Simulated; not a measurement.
Below: the vibrational modes at Γ of SbAs (R3m), space group R3m.

Method: DFT PBEsol, scalar-relativistic, plane waves, PAW. Run with cutoff 420 eV, 15×15×15 k-mesh, Methfessel-Paxton occupations, smearing width 0.2 eV. With no gap, or one that is small against the smearing, the frequencies hang on the k mesh and the smearing, most of all near Kohn anomalies. A semilocal functional can close a gap that the real compound would have, so the metallic treatment may be an artefact of the level. Spin-orbit coupling is left out, which can matter for the heavy elements here.

Patterns of degenerate modes are one choice out of their space. Modes at Γ, with each element's share of the kinetic energy:

```
mode  frequency (cm⁻¹)  symmetry  Sb %  As %
   1               0.0  acoustic    62    38
   2               0.0  acoustic    62    38
   3               0.0  acoustic    62    38
   4             120.2         E    38    62
   5             120.2         E    38    62
   6             173.6        A1    38    62
```

Displacements in mode 4 (120.2 cm⁻¹), the largest set to 1:
```
Sb1 -0.62  0.00  0.00
As2  1.00  0.00  0.00
```

Displacements in mode 6 (173.6 cm⁻¹), the largest set to 1:
```
Sb1  0.00  0.00 -0.62
As2  0.00  0.00  1.00
```

Question: Read off the main features.

The highest mode in this list at Γ, 173.6 cm⁻¹, has its largest share on As (62 % of the kinetic energy). 2 atoms give 6 modes, of which three are translations at zero and 3 are optical. In the optical mode the centre of mass rests, so As takes the share M(Sb)/(M(As) + M(Sb)) = 62 % of the kinetic energy.

Run time: 90 s on 4 threads of Arm Neoverse V2, shared host (DFPT phonons, PBEsol, SbAs, 2 atoms, k-mesh 15×15×15, cutoff 420 eV).

[Logs are printed without paths, hosts, clocks, repeated set-up lines and the standing remarks that a program may print on its own settings, such as how far it seeks lower states.]

[Hosts, paths, dates, database ids (printed as entryN), source tags and the programs' standing remarks are cut or masked in the printed files.]
